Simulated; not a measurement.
# V_Al in AlN (F-43m), charge 0, part 2 of 2

How does the lattice of AlN (F-43m) respond to V_Al at charge 0, and which states lie at the filling edge? The model is a cell of 54 host atoms with 1 Al taken out.

Plane-wave PAW DFT, r2SCAN; relaxation and single points of a defect supercell.

So far: The starting structure; Relaxation, r2SCAN.

### Step 3. Levels and charges at this geometry

Level of this step: plane-wave PAW DFT, r2SCAN; single point of a neutral defect supercell on the structure relaxed with r2SCAN; PAW set soft_1.

Defect states can disperse in a cell of this size, so the energy is taken again at a 2×2×2 shifted mesh, on the relaxed structure. This run also reports how far each state near the gap is spread, and the spin density at the nuclei.

The sampling is now a 2×2×2 shifted mesh.

q0_M3.point/input.yaml reads:

```yaml
crystal:
  checkpoint: "../q0_M3.relax.run"
  host: checkpoint
basis:
  ecutwfc: 500
  xc_grid: 2
hamiltonian:
  xc: r2scan
  pseudopotentials: { kind: paw, paw: { folder: soft_1 } }
kpoints:
  mp_grid: { grid: [2, 2, 2], shift: [0.5, 0.5, 0.5] }
magnetization:
  spin_polarized: true
  initial_magnetization: 3
  spin_locking: { lock_magnetization: hard }
scf:
  occupations: { method: fermi_dirac, width: 0.01 }
  max_iter: 80
output:
  forces: true
  eigenvalues: true
  charged_corrections:
    epsilon: 4.64
    static_epsilon: 8.51
    defect_position: [0.333333, 0.666667, 0.666667]
  eigenstates: { localisation: true }
  populations: true
  efg: {}
  band_densities: [{ bands: [v1, v1] }, { bands: [c1, c1] }]
  write_density: true
  write_potential: true
  volumetric_format: npy
checkpoint:
  read: "../q0_M3.relax.run"
  write: "../q0_M3.point.run"
  compress: false
  write_wavefunctions: false
  write_every: 100000
```

The run is started by

```sh
$ dft run input.yaml --threads 8 --pin off --max-ram 15073MiB --backend cpu --events-out ev --progress --plain --runs-dir out
```

Numbers of over 12 decimals in the logs are rounded to 6 here.

What it wrote:

```text
[...]
crystal.checkpoint: the structure is that of <dir>, a `relax` run, at its step 6: its result, under r2scan at a charge of 0 e; 53 atoms read, 0 with a starting moment; crystal.structure_sha256 for this input is
[...]
Crystal: 53 atoms, lattice volume = 588.824 Å³
Basis set: ecut = 500 eV, 15065 PW (Γ), exchange–correlation on 144×144×144 points (8 copies of the dense FFT grid, shifted against one another)
Bands: 161, of which v1, the nominal top of the filled ones, is band 107 counted from 1 (106 counted from 0)
Symmetry: 1 space group operations
[...]
k-points: 4 of 8 (time reversal used)
[...]
Stability of the state it starts from, as read at its close in the collinear treatment: not read, because the mixer in use, unlike msr1, does not test its closes by its own steps (another_mixer); its run was given moments
Starting moments: Σ|m| = 3 μB on 53 of 53 sites; this step starts from the density that it was given
[...]
SCF iter  12: F=-24517.577098 eV  HF=-24517.577098 eV  |F-HF|=3.17e-9  |Δ(HF+E_count)|=   1.25e-8  Δρ=1.26e-6 (↑8.28e-7 ↓1.26e-6)  dr2=2.08e-8  dr2_τ=1.83e-10  dr2_m=1.04e-9  M=3.000 μB ∫|m|=3.341 μB  ethr=4.69e-11  ⟨swp⟩=7.5  Hψ=6232  notcnv=0
SCF 1 converged in 12 iterations: F = -24517.577098 eV  dr2 = 2.08e-8
[...]
this state was not tested for a lower state beside it, because the mixer in use, unlike msr1, does not test its closes by its own steps (another_mixer; see scf.mixing.algorithm and scf.lower_state_search)
SCF converged after 12 iterations
Magnetization: 3.0000 μB (108.0000 up, 105.0000 down)
Absolute magnetization: 3.3458 μB (∫|ρ↑−ρ↓|, with the PAW one-centre terms)
[...]
Per-site moments (μB) at R_I (Å): [(8.452328870991644e-6, 0.791690), (-0.000284832, 0.791969), (3.0723120827610703e-6, 0.791969), [... 50 left out ...]
Free energy (F): -24517.577098 eV
[...]
Internal energy: -24517.577098 eV  (E = F + TS)
E sigma→0 (E₀):  -24517.577098 eV
Fermi energy:    6.924440 (↑ 8.135968, ↓ 6.924440) eV
[...]
--- Forces (eV/Å), atoms counted from 1 ---
  atom   1  Al     0.02189530     0.04288739     0.03990210
  atom   2  N     -0.03159405    -0.04122300    -0.03609739
  [... 2 atoms left out ...]
  atom   5  Al     0.12074813    -0.02518888     0.01401062
  [... 7 atoms left out ...]
  atom  13  Al     0.11866096     0.01627414    -0.02456783
  [... 3 atoms left out ...]
  atom  17  Al    -0.00869028     0.00131160     0.00231538
  atom  18  N     -0.08410450     0.00940935     0.01442399
  [... 2 atoms left out ...]
  atom  21  Al     0.01417382    -0.02198341     0.12047787
  [... 8 atoms left out ...]
  atom  30  N      0.01090161    -0.08279798     0.01314227
  [... 2 atoms left out ...]
  atom  33  Al     0.00257115     0.00039498    -0.00786473
  atom  34  N      0.01265999     0.00819845    -0.08394380
  atom  35  N     -0.11985019    -0.11813488    -0.11771259
  [... 14 atoms left out ...]
  atom  50  Al    -0.02240400     0.01278013     0.11951439
  [... 3 atoms left out ...]
  max |Σ_I F_I| component: 2.87e-2 eV/Å
--- PAW observables at the nuclei: V_zz in 10²¹ V/m², potentials from the cell's mean, atoms counted from 1 ---
  [... 8 lines on atoms farther from the defect left out ...]
  atom   5  Al V_zz =    -0.940515   η = 0.6612   by run symmetry: allowed
            electrostatic potential = -1229.748905 V   contact ρ = 10108.147525 e/Å³   contact ρ_s (e/Å³): all electrons -0.147358, valence -0.143262
  [... 14 lines on atoms farther from the defect left out ...]
  atom  13  Al V_zz =    -0.939264   η = 0.6582   by run symmetry: allowed
[...]
atom  17  Al V_zz =    -0.863907   η = 0.7631   by run symmetry: allowed
[...]
atom  18  N  V_zz =    +7.435444   η = 0.0025   by run symmetry: allowed
[...]
atom  21  Al V_zz =    -0.937933   η = 0.6597   by run symmetry: allowed
[...]
atom  30  N  V_zz =    +7.443056   η = 0.0027   by run symmetry: allowed
[...]
atom  33  Al V_zz =    -0.863311   η = 0.7655   by run symmetry: allowed
[...]
atom  34  N  V_zz =    +7.437852   η = 0.0024   by run symmetry: allowed
[...]
atom  35  N  V_zz =    +7.356745   η = 0.0002   by run symmetry: allowed
[...]
atom  50  Al V_zz =    -0.937248   η = 0.6622   by run symmetry: allowed
[...]
--- Band table (eV; the first three rows and the last of 8) ---
[...]
[... further k-points left out ...]
--- Löwdin populations: 53 sites ---
  site symbol       q [e]    m [muB]
     0     Al      1.9003     0.0002
     1      N      6.0290    -0.0003
  [... 2 atoms left out ...]
     4     Al      1.8970    -0.0197
  [... 7 atoms left out ...]
    12     Al      1.8970    -0.0197
  [... 3 atoms left out ...]
    16     Al      1.8976    -0.0205
    17      N      5.8053     0.7069
  [... 2 atoms left out ...]
    20     Al      1.8970    -0.0197
  [... 8 atoms left out ...]
    29      N      5.8050     0.7074
  [... 2 atoms left out ...]
    32     Al      1.8977    -0.0205
    33      N      5.8052     0.7070
    34      N      5.8037     0.7121
  [... 14 atoms left out ...]
    49     Al      1.8970    -0.0197
  [... 3 atoms left out ...]
  spilling = 0.007958 (of n_electrons = 213.000000)
--- Band densities, each state counted as filled ---
  window                                       electrons  max residual (eV)  cut levels
  bands: [v1, v1]                    1.000000 + 1.000000             2.4e-4           2
  bands: [c1, c1]                    1.000000 + 1.000000             2.9e-4           2
```

The job ended after 63 s (8 threads of AMD EPYC 7R43, shared host; peak memory 4.6 GiB).

Under r2SCAN at a 2×2×2 shifted mesh the largest force component on this structure is 0.15 eV/Å, so it isn't at rest in these settings.

States next to the filling edge at the first k-point, on the run's own zero (eigenstates.tsv). The participation number counts the atoms that a state is spread over, of 53; bands count from 0.

```
spin  band  energy (eV)  occupation  participation  largest share on  share
down    99        5.601        1.00           20.1               N41   0.10
down   100        5.643        1.00           25.0               N32   0.08
down   101        5.643        1.00           25.0               N24   0.08
down   102        5.775        1.00           30.9               N35   0.06
down   103        5.775        1.00           30.9               N35   0.06
down   104        6.130        1.00            7.3               N18   0.20
down   105        7.715        0.00            2.8               N35   0.59
down   106        7.892        0.00            3.6               N18   0.42
down   107        7.893        0.00            3.6               N30   0.48
down   108       10.919        0.00           48.6               N10   0.04
down   109       11.096        0.00           46.7               Al7   0.03
  up   102        5.522        1.00           26.9               N24   0.06
  up   103        5.648        1.00            5.7               N35   0.38
  up   104        5.655        1.00           26.1               N34   0.08
  up   105        5.655        1.00           26.1               N30   0.08
  up   106        5.882        1.00           12.9               N34   0.18
  up   107        5.882        1.00           12.9               N18   0.20
  up   108       10.873        0.00           50.1               N10   0.03
  up   109       11.017        0.00           47.6               Al7   0.03
  up   110       11.098        0.00           46.8               Al9   0.03
  up   111       11.099        0.00           46.8               Al9   0.03
  up   112       11.789        0.00           44.2              Al11   0.04
```

Under r2SCAN at the first k-point of a 2×2×2 shifted mesh, the highest filled state is spin down, spread over 7 of 53 atoms, and the lowest empty one, 1.58 eV above it, is spin down, spread over 3 of 53 atoms.

Valence electrons by atom (Löwdin), nearest atoms first, with the excess over far atoms of the same element, which can also hold differences between inequivalent host sites (the log counts sites from 0):

```
atom  distance from the centre (Å)  electrons  excess
 N18                          2.17      5.805  -0.220
 N34                          2.17      5.805  -0.220
 N30                          2.18      5.805  -0.220
 N35                          2.21      5.804  -0.222
 Al5                          3.14      1.897  -0.005
Al21                          3.14      1.897  -0.005
Al17                          3.15      1.898  -0.004
Al33                          3.15      1.898  -0.004
```

The largest moments in the atoms' spheres: N35 0.49, N30 0.48, N34 0.48, N18 0.48, N24 0.06, N53 0.06 μB.

Contact couplings A = (2/3) μ0 ge μB gN μN ρs / (2S h), for each element's most abundant magnetic isotope:

```
atom  isotope  distance from the centre (Å)  contact spin density (e/Å³)  A (MHz)
 N35      14N                          2.21                        0.752     12.0
 N34      14N                          2.17                        0.746     11.9
 N30      14N                          2.18                        0.746     11.9
 N18      14N                          2.17                        0.745     11.9
Al23     27Al                          3.16                       -0.152     -8.7
Al31     27Al                          3.16                       -0.152     -8.7
Al52     27Al                          3.16                       -0.152     -8.7
Al29     27Al                          3.15                       -0.150     -8.6
Al33     27Al                          3.15                       -0.150     -8.6
Al17     27Al                          3.15                       -0.150     -8.6
```

Spin density in the ac plane at fractional y = 0.667, through the centre, with atoms of Al within 0.45 Å of it.

Ten even steps from '_' (-0.01 e/Å³) to '@' (0.12 e/Å³), each cell a mean:
```
____________________________________________________
____________________________________________________
______..________..______....____________________....
..__::--....____..::::____....__________________....
..__==##==::____..--****..__..______....__....____..
____--@@##--..____::++@@##..________....__....______
____..==++--..____..::==++--__________..____....____
______..::::..________..::::..______________________
________....____________....________________________
__________________....______________________________
________________..::::::..__________________________
________________..--++++--..________________________
________________..::**@@##::..______________________
____________________::++++::________________________
____________________________________________________
________________________....________________________
________________________......______________________
____________________________..______________________
____________________....____________....____________
____________________......__________....____________
______________________....__________....____________
____________________....__________________....______
____________________......________________......____
________________________..__________________..______
```
Columns run along a (9.4 Å), rows up along c (9.4 Å). Atoms in or near the plane, at fractional coordinates: Al at (0.00, 0.00), Al at (0.00, 0.33), Al at (0.00, 0.67), Al at (0.33, 0.00), Al at (0.33, 0.33), Al at (0.67, 0.00), Al at (0.67, 0.33), Al at (0.67, 0.67).

Valence density in the ac plane at fractional y = 0.667, through the centre, with atoms of Al within 0.45 Å of it. It is the smooth field of the valence electrons, not physical close to the nuclei.

Values in e/Å³, 13 rows by 16 columns, each cell a mean:
```
0.1 0.1 0.1 0.1 0.1 0.1 0.2 0.2 0.1 0.1 0.1 0.1 0.2 0.1 0.1 0.1
0.5 0.4 0.1 0.0 0.1 0.2 0.5 0.4 0.2 0.1 0.2 0.5 0.4 0.2 0.1 0.2
0.6 0.9 0.4 0.1 0.0 0.1 0.4 0.8 0.5 0.2 0.2 0.7 1.1 0.6 0.2 0.2
0.2 0.5 0.3 0.1 0.0 0.0 0.1 0.3 0.5 0.3 0.1 0.3 0.7 0.7 0.4 0.1
0.1 0.1 0.1 0.1 0.0 0.0 0.0 0.0 0.1 0.1 0.1 0.1 0.2 0.2 0.2 0.1
0.3 0.3 0.2 0.1 0.0 0.0 0.1 0.0 0.0 0.1 0.2 0.3 0.3 0.1 0.1 0.1
0.5 1.0 0.6 0.2 0.1 0.2 0.3 0.3 0.2 0.1 0.2 0.7 0.9 0.4 0.1 0.2
0.3 0.9 1.0 0.5 0.1 0.2 0.5 0.9 0.6 0.2 0.1 0.5 1.0 0.8 0.3 0.1
0.1 0.2 0.4 0.3 0.1 0.1 0.2 0.4 0.4 0.3 0.1 0.1 0.3 0.4 0.3 0.1
0.2 0.2 0.1 0.1 0.1 0.2 0.2 0.2 0.1 0.1 0.2 0.2 0.2 0.1 0.1 0.1
0.5 0.7 0.4 0.1 0.1 0.3 0.7 0.5 0.2 0.1 0.2 0.6 0.7 0.3 0.1 0.2
0.4 1.0 1.0 0.4 0.1 0.3 0.8 1.2 0.6 0.2 0.2 0.6 1.2 0.8 0.3 0.1
0.1 0.4 0.6 0.4 0.1 0.1 0.3 0.5 0.5 0.2 0.1 0.2 0.5 0.5 0.3 0.1
```
Columns run along a (9.4 Å), rows up along c (9.4 Å). Atoms in or near the plane, at fractional coordinates: Al at (0.00, 0.00), Al at (0.00, 0.33), Al at (0.00, 0.67), Al at (0.33, 0.00), Al at (0.33, 0.33), Al at (0.67, 0.00), Al at (0.67, 0.33), Al at (0.67, 0.67).

Electrostatic potential energy in the ac plane at fractional y = 0.667, through the centre, with atoms of Al within 0.45 Å of it. With pseudopotentials it is smooth inside the atoms' cores, unlike the true potential.

Ten even steps from '0' (-8 eV) to '9' (13 eV), each cell a mean:
```
86047740583167621781267613
01037774110157762010267752
43467887643467877533567876
76678898887677777775677777
75478999998547655673157656
35568999999766510144035300
21578999999987403413665115
93268999999998516970577319
96047999999998731791267514
11037899999999862010157751
42357889999999887532467776
76567778899998877765677777
76126655678777655673157655
25304510146546410144025300
31556503512656304413555215
93167615981377516970577319
96047740693167731781267513
01036763010157763010167751
43357777532467877533467776
76567777776677777775677777
76126654674147655673157545
25304510035215400145035300
31556504622556304414666216
94167614982377517960577319
```
Columns run along a (9.4 Å; values clipped at the 3rd and 97th percentile), rows up along c (9.4 Å). Atoms in or near the plane, at fractional coordinates: Al at (0.00, 0.00), Al at (0.00, 0.33), Al at (0.00, 0.67), Al at (0.33, 0.00), Al at (0.33, 0.33), Al at (0.67, 0.00), Al at (0.67, 0.33), Al at (0.67, 0.67).

From the caveats of place-levels on the r2SCAN run of this state at a 2×2×2 shifted mesh, each cut to its opening words:

- charge 0 (3 μB): its alignment with the host at atomic sites is doubtful: the mean over the far sites moves by +0.0572 eV from their farther parts to their nearer, more than [...]
- charge 0 (3 μB): flagged: stability check not made

### Step 4. Summary of results

- charge: 0
- total moment: 3.00 μB, locked in the input
- energy gained in the first finished relaxation of this state as set up: 2.41 eV, from the randomly displaced start
- largest displacement from the ideal sites: 0.28 Å
- atoms nearest to the centre: N 2.17, N 2.17, N 2.18, N 2.21, Al 3.14, Al 3.14, Al 3.15, Al 3.15, Al 3.15, Al 3.15, Al 3.15, Al 3.16, Al 3.16, Al 3.16 Å
- highest filled state at the first k-point: spin down, spread over 7 of 53 atoms
- lowest empty state at the first k-point: 1.58 eV above it, spin down, spread over 3 of 53 atoms
- largest moment in an atom's sphere: 0.49 μB on N35; 3 others come within a tenth of that

At charge 0 the cell relaxes by 2.41 eV from its start (a figure that depends in part on that start) in its first finished relaxation; after the last one (r2SCAN) atoms stand up to 0.28 Å from the ideal sites; at the first k-point the highest filled state is spread over 7 of 53 atoms and the lowest empty one lies 1.58 eV above it. place-levels (r2SCAN) holds charge 0 at 3 μB (lowest) and 1 μB (0.13 eV over the lowest), and puts (+1/0) at 0.59 eV and (0/−1) at 1.69 eV above the valence top, with a gap of 3.88 eV. The energy fell by 2.414 eV from the randomly displaced start; against the sites as typed, N35 ends farthest off, by 0.28 Å, once the mean shift is taken out. Limits: r2SCAN makes the gap too small and tends to spread out bound carriers; force components of up to 0.15 eV/Å remain in a run at the final settings.

[Logs are printed without paths, hosts, clocks, repeated set-up lines and the standing remarks that a program may print on its own settings, such as how far it seeks lower states.]

[Hosts, paths, dates, database ids (printed as entryN), source tags and the programs' standing remarks are cut or masked in the printed files.]

[A defect's name tells the site on which it was built; relaxed atoms can leave that site.]

[For some hosts the program warned that the k-mesh of the response run may be too coarse for force constants and the static dielectric constant; such warnings are not shown here.]
